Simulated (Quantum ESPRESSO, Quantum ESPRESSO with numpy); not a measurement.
# AlP: band edges against volume, part 2 of 2

How do the gap and the masses of AlP follow its volume? The cell was relaxed beforehand at this level; its volume lies 0.9 % over that of the starting entry.

Quantum ESPRESSO 7.5; DFT PBEsol, scalar-relativistic, plane waves, GBRV ultrasoft pseudopotentials.

So far, gap (eV): step 4 (band edges, V/V0 = 1) 1.45; step 8 (cell volume +2.0 %) 1.49; step 10 (cell volume -4.0 %) 1.37; step 12 (cell volume +4.0 %) 1.52; step 14 (cell volume -6.0 %) 1.32.

The database entry behind the starting cell differs from later determinations by our own check (0.1 to 0.3 % short, probably kX units), so it need not match the best structure at ambient conditions.

## 16. Band edges, V/V0 = 1.06

File bands.in:

```
&control
  verbosity = 'high'
   calculation = 'bands'
   prefix = 'x'
   outdir = './tmp'
   pseudo_dir = './pseudo'
/
&system
  nbnd = 12
   ibrav = 0
   nat = 2
   ntyp = 2
   ecutwfc = 40.0
   ecutrho = 240.0
   occupations = 'smearing'
   smearing = 'gaussian'
   degauss = 0.001
/
&electrons
  diago_full_acc = .true.
  diago_thr_init = 1.0d-9
   conv_thr = 1.0d-10
   mixing_beta = 0.7
   electron_maxstep = 100
/
ATOMIC_SPECIES
 Al     26.9815  Al.upf
 P      30.9738  P.upf
CELL_PARAMETERS angstrom
     0.000000000    2.787397370    2.787397370
     2.787397370    0.000000000    2.787397370
     2.787397370    2.787397370    0.000000000
ATOMIC_POSITIONS crystal
 Al     0.000000000   0.000000000   0.000000000
 P      0.750000000   0.750000000   0.750000000
K_POINTS crystal
 106
   0.000000000  0.500000000  0.500000000 1
   0.000000000  0.517745123  0.517745123 1
   0.017745123  0.500000000  0.517745123 1
   0.017745123  0.517745123  0.500000000 1
   0.012547697  0.512547697  0.525095393 1
  -0.012547697  0.512547697  0.500000000 1
   0.012547697  0.525095393  0.512547697 1
  -0.012547697  0.500000000  0.512547697 1
      [... 98 more points cut here ...]
```

Run with:

```sh
$ OMP_NUM_THREADS=1 mpirun -n 3 pw.x -nk 3 -in bands.in > bands.out
```

Wall time 15 s (3 MPI ranks of Intel Xeon at 2.80GHz (Skylake/Cascade Lake), shared host); peak memory 0.21 GiB.

Principal masses from central differences at 0.008 and 0.03 1/Å; none where several bands meet, where no mass tensor could be fitted or where the gap at the point is too small for a parabola; 0.04 and 0.08 1/Å away from Γ, extrapolated to zero step, since the plane-wave count jumps with k. Band extrema:

| band | point | k1 | k2 | k3 | valleys in the zone | degeneracy | E - E_VBM (eV) | direct gap there (eV) | m1 (m_e) | m2 (m_e) | m3 (m_e) | DOS mass of one valley (m_e) | conductivity mass (m_e) | non-parabolicity (1/eV) |
| --- | --- | --- | --- | --- | --- | --- | --- | --- | --- | --- | --- | --- | --- | --- |
| conduction | X | 0 | 0.5 | 0.5 | 3 | 1 | 1.556 | 3.57 | 0.251 | 0.251 | 0.83 | 0.374 | 0.327 | - |
| valence | Γ | 0 | 0 | 0 | 1 | 3 | 0 | 2.653 | - | - | - | - | - | - |

The gap is 1.556 eV, +107 meV against the first member of the series.

## 17. Cell, V/V0 = 0.91

The cell differs from the one that the last finished run ended in (a 3.942 → 3.746 Å, b 3.942 → 3.746 Å, c 3.942 → 3.746 Å).

File scf.in:

```
&control
   calculation = 'scf'
   prefix = 'x'
   outdir = './tmp'
   pseudo_dir = './pseudo'
   tprnfor = .true.
   tstress = .true.
/
&system
   ibrav = 0
   nat = 2
   ntyp = 2
   ecutwfc = 40.0
   ecutrho = 240.0
   occupations = 'smearing'
   smearing = 'gaussian'
   degauss = 0.001
/
&electrons
   conv_thr = 1.0d-10
   mixing_beta = 0.7
   electron_maxstep = 100
/
ATOMIC_SPECIES
 Al     26.9815  Al.upf
 P      30.9738  P.upf
CELL_PARAMETERS angstrom
     0.000000000    2.649175490    2.649175490
     2.649175490    0.000000000    2.649175490
     2.649175490    2.649175490    0.000000000
ATOMIC_POSITIONS crystal
 Al     0.000000000   0.000000000   0.000000000
 P      0.750000000   0.750000000   0.750000000
K_POINTS automatic
 8 8 8 0 0 0
```

Run with:

```sh
$ OMP_NUM_THREADS=1 mpirun -n 3 pw.x -nk 3 -in scf.in > scf.out
```

Wall time 4.9 s (3 MPI ranks); peak memory 0.21 GiB; 14 s of CPU time.

The pressure is 9.94 GPa.

The run ends at a pressure of 9.94 GPa.

## 18. Band edges, V/V0 = 0.91

File bands.in:

```
&control
  verbosity = 'high'
   calculation = 'bands'
   prefix = 'x'
   outdir = './tmp'
   pseudo_dir = './pseudo'
/
&system
  nbnd = 12
   ibrav = 0
   nat = 2
   ntyp = 2
   ecutwfc = 40.0
   ecutrho = 240.0
   occupations = 'smearing'
   smearing = 'gaussian'
   degauss = 0.001
/
&electrons
  diago_full_acc = .true.
  diago_thr_init = 1.0d-9
   conv_thr = 1.0d-10
   mixing_beta = 0.7
   electron_maxstep = 100
/
ATOMIC_SPECIES
 Al     26.9815  Al.upf
 P      30.9738  P.upf
CELL_PARAMETERS angstrom
     0.000000000    2.649175490    2.649175490
     2.649175490    0.000000000    2.649175490
     2.649175490    2.649175490    0.000000000
ATOMIC_POSITIONS crystal
 Al     0.000000000   0.000000000   0.000000000
 P      0.750000000   0.750000000   0.750000000
K_POINTS crystal
 106
   0.000000000  0.500000000  0.500000000 1
   0.000000000  0.516865175  0.516865175 1
   0.016865175  0.500000000  0.516865175 1
   0.016865175  0.516865175  0.500000000 1
   0.011925480  0.511925480  0.523850959 1
  -0.011925480  0.511925480  0.500000000 1
   0.011925480  0.523850959  0.511925480 1
  -0.011925480  0.500000000  0.511925480 1
      [... 98 more points cut here ...]
```

Run with:

```sh
$ OMP_NUM_THREADS=1 mpirun -n 3 pw.x -nk 3 -in bands.in > bands.out
```

Run time: 16 s. Hardware: 3 MPI ranks; peak memory 0.21 GiB; 47 s of CPU time.

Principal masses from central differences at 0.008 and 0.03 1/Å; none where several bands meet, where no mass tensor could be fitted or where the gap at the point is too small for a parabola; 0.04 and 0.08 1/Å away from Γ, extrapolated to zero step, since the plane-wave count jumps with k. Band extrema:

| band | point | k1 | k2 | k3 | valleys in the zone | degeneracy | E - E_VBM (eV) | direct gap there (eV) | m1 (m_e) | m2 (m_e) | m3 (m_e) | DOS mass of one valley (m_e) | conductivity mass (m_e) | non-parabolicity (1/eV) |
| --- | --- | --- | --- | --- | --- | --- | --- | --- | --- | --- | --- | --- | --- | --- |
| conduction | X | 0 | 0.5 | 0.5 | 3 | 1 | 1.25 | 3.59 | 0.229 | 0.229 | 0.719 | 0.336 | 0.297 | - |
| valence | Γ | 0 | 0 | 0 | 1 | 3 | 0 | 3.935 | - | - | - | - | - | - |

The gap is 1.250 eV, -199 meV against the first member of the series.

## 19. Cell, V/V0 = 0.88

The cell differs from the one that the last finished run ended in (a 3.746 → 3.705 Å, b 3.746 → 3.705 Å, c 3.746 → 3.705 Å).

Edit scf.in of step 17 so:

```diff
@@ -27,5 +27,5 @@
 CELL_PARAMETERS angstrom
-     0.000000000    2.649175490    2.649175490
-     2.649175490    0.000000000    2.649175490
-     2.649175490    2.649175490    0.000000000
+     0.000000000    2.619737770    2.619737770
+     2.619737770    0.000000000    2.619737770
+     2.619737770    2.619737770    0.000000000
 ATOMIC_POSITIONS crystal
```

Run with:

```sh
$ OMP_NUM_THREADS=1 mpirun -n 3 pw.x -nk 3 -in scf.in > scf.out
```

Run time: 4.8 s. Hardware: 3 MPI ranks; peak memory 0.21 GiB; 14 s of CPU time.

The pressure is 14.41 GPa.

The run ends at a pressure of 14.41 GPa.

## 20. Band edges, V/V0 = 0.88

File bands.in:

```
&control
  verbosity = 'high'
   calculation = 'bands'
   prefix = 'x'
   outdir = './tmp'
   pseudo_dir = './pseudo'
/
&system
  nbnd = 12
   ibrav = 0
   nat = 2
   ntyp = 2
   ecutwfc = 40.0
   ecutrho = 240.0
   occupations = 'smearing'
   smearing = 'gaussian'
   degauss = 0.001
/
&electrons
  diago_full_acc = .true.
  diago_thr_init = 1.0d-9
   conv_thr = 1.0d-10
   mixing_beta = 0.7
   electron_maxstep = 100
/
ATOMIC_SPECIES
 Al     26.9815  Al.upf
 P      30.9738  P.upf
CELL_PARAMETERS angstrom
     0.000000000    2.619737770    2.619737770
     2.619737770    0.000000000    2.619737770
     2.619737770    2.619737770    0.000000000
ATOMIC_POSITIONS crystal
 Al     0.000000000   0.000000000   0.000000000
 P      0.750000000   0.750000000   0.750000000
K_POINTS crystal
 106
   0.000000000  0.500000000  0.500000000 1
   0.000000000  0.516677769  0.516677769 1
   0.016677769  0.500000000  0.516677769 1
   0.016677769  0.516677769  0.500000000 1
   0.011792963  0.511792963  0.523585927 1
  -0.011792963  0.511792963  0.500000000 1
   0.011792963  0.523585927  0.511792963 1
  -0.011792963  0.500000000  0.511792963 1
      [... 98 more points cut here ...]
```

Run with:

```sh
$ OMP_NUM_THREADS=1 mpirun -n 3 pw.x -nk 3 -in bands.in > bands.out
```

Wall time 14 s (3 MPI ranks); peak memory 0.21 GiB; 40 s of CPU time.

Principal masses from central differences at 0.008 and 0.03 1/Å; none where several bands meet, where no mass tensor could be fitted or where the gap at the point is too small for a parabola; 0.04 and 0.08 1/Å away from Γ, extrapolated to zero step, since the plane-wave count jumps with k. Band extrema:

| band | point | k1 | k2 | k3 | valleys in the zone | degeneracy | E - E_VBM (eV) | direct gap there (eV) | m1 (m_e) | m2 (m_e) | m3 (m_e) | DOS mass of one valley (m_e) | conductivity mass (m_e) | non-parabolicity (1/eV) |
| --- | --- | --- | --- | --- | --- | --- | --- | --- | --- | --- | --- | --- | --- | --- |
| conduction | X | 0 | 0.5 | 0.5 | 3 | 1 | 1.171 | 3.587 | 0.225 | 0.225 | 0.702 | 0.329 | 0.291 | - |
| valence | Γ | 0 | 0 | 0 | 1 | 3 | 0 | 4.227 | - | - | - | - | - | - |

The gap is 1.171 eV, -278 meV against the first member of the series.

## 21. The series

This step: DFT PBEsol, scalar-relativistic, plane waves, GBRV ultrasoft pseudopotentials (Quantum ESPRESSO with numpy post-processing).

Volume imposed; symmetry fixes shape and sites; hole masses are thermal values and scatter by a few per cent. Series, by row:

| V/V0 | strain of the first free axis | strain of the second free axis | pressure (GPa) | volume (Å³/atom) | gap (eV) | VBM | CBM | electron conductivity mass (m_e) | hole conductivity mass (m_e) |
| --- | --- | --- | --- | --- | --- | --- | --- | --- | --- |
| 0.88 | - | - | 14.41 | 17.98 | 1.171 | Γ | X | 0.291 | 0.482 |
| 0.91 | - | - | 9.94 | 18.59 | 1.25 | Γ | X | 0.297 | 0.498 |
| 0.94 | - | - | 6.11 | 19.2 | 1.323 | Γ | X | 0.303 | 0.513 |
| 0.96 | - | - | 3.86 | 19.61 | 1.367 | Γ | X | 0.307 | 0.523 |
| 0.98 | - | - | 1.83 | 20.02 | 1.409 | Γ | X | 0.311 | 0.533 |
| 1 | - | - | 0 | 20.43 | 1.449 | Γ | X | 0.315 | 0.541 |
| 1.02 | - | - | -1.65 | 20.84 | 1.487 | Γ | X | 0.319 | 0.551 |
| 1.04 | - | - | -3.14 | 21.25 | 1.523 | Γ | X | 0.323 | 0.56 |
| 1.06 | - | - | -4.49 | 21.66 | 1.556 | Γ | X | 0.327 | 0.598 |

## 22. What came out

```yaml
v_v0_0p88: gap 1.171 eV, electron conductivity mass 0.291 mₑ, pressure 14.4 GPa
v_v0_0p91: gap 1.250 eV, electron conductivity mass 0.297 mₑ, pressure 9.9 GPa
v_v0_0p94: gap 1.323 eV, electron conductivity mass 0.303 mₑ, pressure 6.1 GPa
v_v0_0p96: gap 1.367 eV, electron conductivity mass 0.307 mₑ, pressure 3.9 GPa
v_v0_0p98: gap 1.409 eV, electron conductivity mass 0.311 mₑ, pressure 1.8 GPa
v_v0_1: gap 1.449 eV, electron conductivity mass 0.315 mₑ, pressure 0.0 GPa
v_v0_1p02: gap 1.487 eV, electron conductivity mass 0.319 mₑ, pressure -1.6 GPa
v_v0_1p04: gap 1.523 eV, electron conductivity mass 0.323 mₑ, pressure -3.1 GPa
v_v0_1p06: gap 1.556 eV, electron conductivity mass 0.327 mₑ, pressure -4.5 GPa
```

**Reading.** A parabola through the 5 volumes nearest rest with the conduction minimum at X gives dE_g/dlnV = 1.94 eV at V/V0 = 1, and the pressures give a bulk modulus of 87 GPa there, so the gap moves by -22 meV/GPa. The structure type is kept, and no dislocations or phase changes relieve the strain. Masses in the series are curvatures where the edge is a single band and thermal averages where it is degenerate or crowded, so they are not all alike in kind. Semilocal functionals usually give gaps that are too small, and light masses that are too light along with them. Without spin–orbit coupling the valence top is threefold; the coupling would split off one band and change the heavy-hole masses.

[Launcher and loader lines and one remark on files are left out of these logs.]

[Logs are printed without paths, hosts, clocks, repeated set-up lines and the standing remarks that a program may print on its own settings, such as how far it seeks lower states.]

[Hosts, paths, dates, database ids (printed as entryN), source tags and the programs' standing remarks are cut or masked in the printed files.]
